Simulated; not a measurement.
# Charge state −1 of Ta_Si in SiC (F-43m), part 2 of 2

Aim: the structure, spin and electronic states of Ta_Si in SiC (F-43m) with charge −1. The model is a cell of 54 host atoms with 1 Si taken out and 1 Ta put in.

Plane-wave PAW DFT, r2SCAN; relaxation and single points of a defect supercell at fixed charge in a uniform background.

So far: Starting point; Relaxation, r2SCAN.

### Step 3. Single point

Level of this step: plane-wave PAW DFT, r2SCAN; single point of a charged defect supercell on the structure relaxed with r2SCAN; PAW set soft_1.

This run also reports how far each state near the gap is spread, and the spin density at the nuclei.

qm1_M2.point/input.yaml reads:

```yaml
crystal:
  checkpoint: "../qm1_M2.relax.run"
  host: checkpoint
total_charge: -1
basis:
  ecutwfc: 500
  xc_grid: 2
hamiltonian:
  xc: r2scan
  pseudopotentials: { kind: paw, paw: { folder: soft_1 } }
kpoints:
  mp_grid: { grid: [2, 2, 2], shift: [0.5, 0.5, 0.5] }
magnetization:
  spin_polarized: true
  initial_magnetization: 2
  spin_locking: { lock_magnetization: hard }
scf:
  occupations: { method: fixed }
  max_iter: 80
output:
  forces: true
  eigenvalues: true
  charged_corrections:
    epsilon: 7.06
    static_epsilon: 10.43
    defect_position: [0.333333, 0.666667, 0.666667]
  eigenstates: { localisation: true }
  populations: true
  efg: {}
checkpoint:
  read: "../qm1_M2.relax.run"
  write: "../qm1_M2.point.run"
  compress: false
  write_wavefunctions: false
  write_every: 100000
```

Started as:

```bash
> dft run input.yaml --threads 4 --pin off --max-ram 7536MiB --backend cpu --events-out ev --progress --plain --runs-dir out
```

Numbers of over 12 decimals in the logs are rounded to 6 here.

The program printed:

```text
[...]
crystal.checkpoint: the structure is that of <dir>, a `relax` run, at its step 5: its result, under r2scan at a charge of -1 e; 54 atoms read, 0 with a starting moment; crystal.structure_sha256 for this input is
Ta: output.efg is read without spin–orbit coupling, which moves field gradients at and beside such atoms by some per cent and up to a factor of two; PAW files take it under magnetization.noncollinear and magnetization.spin_orbit
[...]
Crystal: 54 atoms, lattice volume = 558.142 Å³
Basis set: ecut = 500 eV, 14163 PW (Γ), exchange–correlation on 144×144×144 points (8 copies of the dense FFT grid, shifted against one another)
Bands: 168, of which v1, the nominal top of the filled ones, is band 113 counted from 1 (112 counted from 0)
Symmetry: 1 space group operations
[...]
k-points: 4 of 8 (time reversal used)
[...]
Stability of the state it starts from, as read at its close in the collinear treatment: not read, because the mixer in use, unlike msr1, does not test its closes by its own steps (another_mixer); its run was given moments
Starting moments: Σ|m| = 2 μB on 54 of 54 sites; this step starts from the density that it was given
[...]
SCF iter   1: F=—  HF=-33356.468378 eV  |F-HF|=—  |Δ(HF+E_count)|=         —  Δρ=2.82e-7 (↑2.82e-7 ↓2.41e-7)  dr2=1.05e-9  dr2_τ=2.03e-11  dr2_m=8.85e-11  M=2.000 μB ∫|m|=2.112 μB  β_m=1.20  ethr=1.46e-12  ⟨swp⟩=3.5  Hψ=3182  notcnv=0
[...]
SCF iter   2: F=-33356.468378 eV  HF=-33356.468378 eV  |F-HF|=2.33e-10  |Δ(HF+E_count)|=  5.24e-10  Δρ=2.54e-7 (↑2.54e-7 ↓1.77e-7)  dr2=8.45e-10  dr2_τ=7.81e-12  dr2_m=2.96e-11  M=2.000 μB ∫|m|=2.112 μB  ethr=1.00e-12  ⟨swp⟩=2.2  Hψ=2265  notcnv=0
SCF 1 converged in 2 iterations: F = -33356.468378 eV  dr2 = 8.45e-10
[...]
this state was not tested for a lower state beside it, because the mixer in use, unlike msr1, does not test its closes by its own steps (another_mixer; see scf.mixing.algorithm and scf.lower_state_search)
SCF converged after 2 iterations
Magnetization: 2.0000 μB (114.0000 up, 112.0000 down)
Absolute magnetization: 2.1156 μB (∫|ρ↑−ρ↓|, with the PAW one-centre terms)
[...]
Per-site moments (μB) at R_I (Å): [(0.0036351, 0.777828), (0.000861805, 0.777795), (0.00323806, 0.777796), [... 51 left out ...]
Free energy (F): -33356.468378 eV
[...]
Internal energy: -33356.468378 eV  (E = F + TS)
E sigma→0 (E₀):  -33356.468378 eV
Fermi energy:    12.144708 (↑ 12.441779, ↓ 9.517347) eV
[...]
--- Forces (eV/Å), atoms counted from 1 ---
  atom   1  Si     0.00024078    -0.00194607    -0.00050279
  atom   2  C      0.00037280    -0.00003199    -0.00070526
  [... 2 atoms left out ...]
  atom   5  Si    -0.00023131    -0.00107752     0.00332452
  [... 7 atoms left out ...]
  atom  13  Si    -0.00120902     0.00088515    -0.00434857
  [... 3 atoms left out ...]
  atom  17  Si    -0.00093771    -0.00020833    -0.00560609
  atom  18  C      0.00003451     0.00380381    -0.00302619
  [... 6 atoms left out ...]
  atom  25  Si    -0.00169945    -0.00049269     0.00220969
  [... 3 atoms left out ...]
  atom  29  Si     0.00351385     0.00437972     0.00207294
  atom  30  C     -0.00451692    -0.00179533    -0.00479363
  [... 3 atoms left out ...]
  atom  34  C     -0.00335176     0.00263826     0.00109398
  atom  35  Ta     0.01233116    -0.00535254     0.01185090
  atom  36  C     -0.00265597     0.00377395    -0.00261289
  [... 18 atoms left out ...]
  max |Σ_I F_I| component: 4.36e-3 eV/Å
--- PAW observables at the nuclei: V_zz in 10²¹ V/m², potentials from the cell's mean, atoms counted from 1 ---
  [... 8 lines on atoms farther from the defect left out ...]
  atom   5  Si V_zz =    -0.792812   η = 0.2506   by run symmetry: allowed
            electrostatic potential = -1362.110564 V   contact ρ = 12850.727171 e/Å³   contact ρ_s (e/Å³): all electrons +0.360160, valence +0.354811
  [... 14 lines on atoms farther from the defect left out ...]
  atom  13  Si V_zz =    -0.816171   η = 0.1902   by run symmetry: allowed
[...]
atom  17  Si V_zz =    -0.772766   η = 0.2404   by run symmetry: allowed
[...]
atom  18  C  V_zz =    -1.662977   η = 0.0441   by run symmetry: allowed
[...]
atom  25  Si V_zz =    -0.836545   η = 0.1727   by run symmetry: allowed
[...]
atom  29  Si V_zz =    -0.785141   η = 0.1040   by run symmetry: allowed
[...]
atom  30  C  V_zz =    -1.741432   η = 0.0254   by run symmetry: allowed
[...]
atom  34  C  V_zz =    -1.664826   η = 0.0439   by run symmetry: allowed
[...]
atom  35  Ta V_zz =    -1.809808   η = 0.1810   by run symmetry: allowed
[...]
atom  36  C  V_zz =    -1.662001   η = 0.0010   by run symmetry: allowed
[...]
--- Charged-cell corrections in eV (Makov–Payne, q = -1.000 e, ε = 7.060 of the electrons, 10.430 with the ions) ---
[...]
E_corr1          = +0.357746  (monopole, q²α_M/2εL)
  F Makov-Payne    = n/a  (the rows are of the electrons' constant alone; dft place-levels tells what screens the charge)
[...]
--- Band table (eV; the first three rows and the last of 8) ---
[...]
[... further k-points left out ...]
--- Löwdin populations: 54 sites ---
  site symbol       q [e]    m [muB]
     0     Si      2.9655     0.0188
     1      C      4.9795     0.0035
  [... 2 atoms left out ...]
     4     Si      2.9738     0.0415
  [... 7 atoms left out ...]
    12     Si      2.9752     0.0430
  [... 3 atoms left out ...]
    16     Si      2.9693     0.0414
    17      C      4.9544    -0.0096
  [... 6 atoms left out ...]
    24     Si      2.9749     0.0416
  [... 3 atoms left out ...]
    28     Si      2.9692     0.0389
    29      C      4.9559    -0.0096
  [... 3 atoms left out ...]
    33      C      4.9544    -0.0096
    34     Ta     12.0458     0.8680
    35      C      4.9598    -0.0098
  [... 18 atoms left out ...]
  spilling = 0.010389 (of n_electrons = 226.000000)
```

Wall time 53 s (4 threads of Arm Neoverse V1, shared host); peak memory 2.8 GiB; 3.4 min of CPU time.

States next to the filling edge at the first k-point, on the run's own zero (eigenstates.tsv). The participation number counts the atoms that a state is spread over, of 54; bands count from 0.

| spin | band | energy (eV) | occupation | participation | largest share on | share |
| --- | --- | --- | --- | --- | --- | --- |
| down | 106 | 8.859 | 1.00 | 29.9 | C16 | 0.08 |
| down | 107 | 9.028 | 1.00 | 26.9 | C36 | 0.12 |
| down | 108 | 9.106 | 1.00 | 31.5 | C18 | 0.07 |
| down | 109 | 9.116 | 1.00 | 30.3 | C30 | 0.09 |
| down | 110 | 9.516 | 1.00 | 37.5 | C40 | 0.04 |
| down | 111 | 9.517 | 1.00 | 37.5 | C44 | 0.04 |
| down | 112 | 12.494 | 0.00 | 44.8 | Ta35 | 0.06 |
| down | 113 | 12.558 | 0.00 | 40.8 | Ta35 | 0.08 |
| down | 114 | 12.565 | 0.00 | 42.4 | Ta35 | 0.08 |
| down | 115 | 12.976 | 0.00 | 16.8 | Ta35 | 0.21 |
| down | 116 | 12.991 | 0.00 | 17.0 | Ta35 | 0.21 |
| up | 108 | 9.068 | 1.00 | 35.3 | C18 | 0.05 |
| up | 109 | 9.077 | 1.00 | 34.2 | C30 | 0.07 |
| up | 110 | 9.498 | 1.00 | 37.1 | C38 | 0.04 |
| up | 111 | 9.499 | 1.00 | 37.1 | C44 | 0.04 |
| up | 112 | 12.184 | 1.00 | 8.2 | Ta35 | 0.33 |
| up | 113 | 12.189 | 1.00 | 7.7 | Ta35 | 0.34 |
| up | 114 | 12.334 | 0.00 | 38.9 | Ta35 | 0.08 |
| up | 115 | 12.596 | 0.00 | 27.2 | Ta35 | 0.14 |
| up | 116 | 12.608 | 0.00 | 27.1 | Ta35 | 0.14 |
| up | 117 | 13.016 | 0.00 | 42.8 | Ta35 | 0.07 |
| up | 118 | 13.199 | 0.00 | 26.8 | Ta35 | 0.14 |

Under r2SCAN at the first k-point of a 2×2×2 shifted mesh, the highest filled state is spin up, spread over 8 of 54 atoms, and the lowest empty one, 0.14 eV above it, is spin up, spread over 39 of 54 atoms.

Löwdin populations of the atoms near the centre, and their excess over far atoms of the same element, which can also hold differences between inequivalent host sites (the log counts sites from 0):

| atom | distance from the centre (Å) | electrons | excess |
| --- | --- | --- | --- |
| Ta35 | 0.02 | 12.046 | - |
| C18 | 2.03 | 4.954 | -0.028 |
| C34 | 2.04 | 4.954 | -0.028 |
| C30 | 2.04 | 4.956 | -0.027 |
| C36 | 2.05 | 4.960 | -0.023 |
| Si13 | 3.09 | 2.975 | 0.010 |
| Si17 | 3.09 | 2.969 | 0.004 |
| Si25 | 3.10 | 2.975 | 0.010 |

The largest moments in the atoms' spheres: Ta35 0.32, Si17 0.01, Si33 0.01, Si13 0.01, Si51 0.01, Si53 0.01 μB.

Isotropic hyperfine couplings from the contact spin densities (Fermi contact term with core polarisation, no dipolar part), the largest:

| atom | isotope | distance from the centre (Å) | contact spin density (e/Å³) | A (MHz) |
| --- | --- | --- | --- | --- |
| Ta35 | 181Ta | 0.02 | -1.92 | -77.0 |
| C54 | 13C | 4.74 | 0.290 | 24.1 |
| C32 | 13C | 4.75 | 0.289 | 24.1 |
| Si17 | 29Si | 3.09 | 0.365 | -24.0 |
| Si33 | 29Si | 3.10 | 0.363 | -23.9 |
| C50 | 13C | 4.74 | 0.287 | 23.9 |
| Si13 | 29Si | 3.09 | 0.362 | -23.8 |
| Si51 | 29Si | 3.10 | 0.362 | -23.8 |
| Si5 | 29Si | 3.10 | 0.360 | -23.7 |
| Si21 | 29Si | 3.10 | 0.360 | -23.7 |

From the caveats of place-levels on the r2SCAN run of this state at a 2×2×2 shifted mesh, each cut to its opening words:

- charge −1 (2 μB): its alignment with the host at atomic sites is doubtful: the mean over the far sites moves by +0.1110 eV from their farther parts to their nearer, more than [...]
- charge −1 (2 μB): its moments are held at its close (magnetization.spin_locking), by a field of 0.297 eV a Bohr magneton, and its energy and levels are of the state that this [...]
- charge −1 (2 μB): filled levels lie above empty ones at the fixed electron count
- charge −1 (2 μB): flagged: stability check not made

### Step 4. Outcome

```
charge                                                                 : −1
total moment                                                           : 2.00 μB, locked in the input
energy over the lowest state of this charge, uncorrected               : 0.45 eV
energy gained in the first finished relaxation of this state as set up : 2.93 eV, from the randomly displaced start
largest displacement from the ideal sites                              : 0.16 Å
neighbours of Ta35                                                     : C 2.04, C 2.04, C 2.04, C 2.04, Si 3.09, Si 3.09, Si 3.09, Si 3.09, Si 3.10, Si 3.10, Si 3.10, Si 3.10, Si 3.11, Si 3.11 Å
move of Ta35 off its site                                              : 0.01 Å
highest filled state at the first k-point                              : spin up, spread over 8 of 54 atoms
lowest empty state at the first k-point                                : 0.14 eV above it, spin up, spread over 39 of 54 atoms
```

**Reading.** At charge −1 the cell relaxes by 2.93 eV from its start (a figure that depends in part on that start) in its first finished relaxation; after the last one (r2SCAN) atoms stand up to 0.16 Å from the ideal sites; at the first k-point the highest filled state is spread over 8 of 54 atoms and the lowest empty one lies 0.14 eV above it. place-levels (r2SCAN) holds charge −1 at 0 μB (lowest) and 2 μB (0.49 eV over the lowest), and puts (0/−1) at 1.74 eV (with band filling) (no change of the lowest state) above the valence top, with a gap of 1.71 eV. Another run of this charge, with another spin or start, lies 0.45 eV lower under r2SCAN at a 2×2×2 shifted mesh, so this is not the ground state. The energy fell by 2.928 eV from the randomly displaced start; against the sites as typed, C36 ends farthest off, by 0.16 Å, once the mean shift is taken out. Keep in mind: r2SCAN makes the gap too small and tends to spread out bound carriers; spin–orbit coupling, which can matter with heavy atoms, is left out.

[Logs are printed without paths, hosts, clocks, repeated set-up lines and the standing remarks that a program may print on its own settings, such as how far it seeks lower states.]

[Hosts, paths, dates, database ids (printed as entryN), source tags and the programs' standing remarks are cut or masked in the printed files.]

[A defect's name tells the site on which it was built; relaxed atoms can leave that site.]

[For some hosts the program warned that the k-mesh of the response run may be too coarse for force constants and the static dielectric constant; such warnings are not shown here.]
